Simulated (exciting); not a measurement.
The Hf L₃ edge of atom 1 in SrHfO3, space group I4/mcm, with 6 O at 2.07 Å (octahedral, site symmetry 4/m), was computed at 2 levels: exchange and screened direct term (singlet BSE) and independent particles. Common settings: exciting, all-electron LAPW+lo, LDA, 2×2×3 shifted k points, 65 conduction bands, |G+q| up to 3 bohr⁻¹ (2 in the exchange term), full RPA screening with nempty = 101, Lorentzian half width 2.4 eV.

Energy from the Kohn–Sham onset, core level to the lowest empty state found on the meshes used; all runs on one relative scale:

```csv
E (eV),run 1,run 2
-11.5,0.03,0.06
-11.0,0.03,0.07
-10.5,0.04,0.08
-10.0,0.04,0.08
-9.5,0.04,0.09
-9.0,0.04,0.10
-8.5,0.05,0.12
-8.0,0.05,0.13
-7.5,0.06,0.15
-7.0,0.06,0.17
-6.5,0.07,0.20
-6.0,0.07,0.23
-5.5,0.08,0.27
-5.0,0.09,0.33
-4.5,0.10,0.39
-4.0,0.12,0.48
-3.5,0.13,0.57
-3.0,0.15,0.68
-2.5,0.18,0.78
-2.0,0.21,0.84
-1.5,0.24,0.86
-1.0,0.29,0.84
-0.5,0.34,0.82
0.0,0.41,0.80
0.5,0.48,0.80
1.0,0.55,0.81
1.5,0.61,0.82
2.0,0.66,0.81
2.5,0.68,0.78
3.0,0.70,0.73
3.5,0.70,0.66
4.0,0.70,0.59
4.5,0.70,0.52
5.0,0.71,0.46
5.5,0.72,0.41
6.0,0.72,0.36
6.5,0.72,0.33
7.0,0.70,0.30
7.5,0.68,0.28
8.0,0.65,0.26
8.5,0.61,0.25
9.0,0.58,0.23
9.5,0.54,0.22
10.0,0.49,0.21
10.5,0.45,0.20
11.0,0.41,0.20
11.5,0.37,0.19
12.0,0.34,0.19
12.5,0.32,0.19
13.0,0.30,0.19
13.5,0.28,0.19
14.0,0.27,0.19
14.5,0.26,0.19
15.0,0.26,0.18
15.5,0.26,0.18
16.0,0.25,0.18
16.5,0.25,0.18
17.0,0.25,0.18
17.5,0.25,0.17
18.0,0.25,0.17
18.5,0.25,0.17
19.0,0.24,0.16
19.5,0.24,0.16
20.0,0.24,0.15
20.5,0.23,0.14
21.0,0.23,0.14
21.5,0.22,0.13
22.0,0.21,0.12
22.5,0.20,0.12
```

Q: Which run is which, and why?

Run 1: independent particles; highest local maximum in the window at 5.9 eV. Run 2: exchange and screened direct term (singlet BSE); highest local maximum in the window at -1.6 eV. The attractive direct term pulls weight down: the curves pass 0.13 at -3.6 and -8.0 eV in the order of the runs. Fine structure above the first lines is partly noise of the 12-point mesh.

Wall times in the study that this comes from, which may hold more runs than are used here (exciting, LDA, LAPW, SrHfO3, 10 atoms), on shared hosts:

| run | k-mesh | empty bands | hardware | runs | wall time |
| --- | --- | --- | --- | --- | --- |
| SCF | 3×3×4 | – | 2 MPI ranks of Intel Xeon at 2.50GHz (Skylake/Cascade Lake) | 2 | 11 to 15 min each |
| core-level BSE | 2×2×3 | 65 | 2 MPI ranks of Intel Xeon at 2.50GHz (Skylake/Cascade Lake) | 1 | 64 min |
| independent-particle core spectrum, from stored matrix elements | 2×2×3 | 65 | 2 threads of Intel Xeon at 2.50GHz (Skylake/Cascade Lake) | 1 | 6 s |
| core-level BSE without the direct term, from stored matrix elements | 2×2×3 | 65 | 2 threads of Intel Xeon at 2.50GHz (Skylake/Cascade Lake) | 1 | 69 s |
| SCF (altered settings) | 3×3×4 | – | 2 MPI ranks of Intel Xeon at 2.50GHz (Skylake/Cascade Lake) | 1 | 15 min |
| core-level BSE (altered settings) | 1×1×2 | 65 | 2 MPI ranks of Intel Xeon at 2.50GHz (Skylake/Cascade Lake) | 1 | 9.7 min |

Each time is that of one step. Some steps read the files of earlier runs, which need not all be listed here.

[Banner, clock and machine lines of the logs are left out without a mark of their own.]

[Logs are printed without paths, hosts, clocks, repeated set-up lines and the standing remarks that a program may print on its own settings, such as how far it seeks lower states.]

[Hosts, paths, dates, database ids (printed as entryN), source tags and the programs' standing remarks are cut or masked in the printed files.]
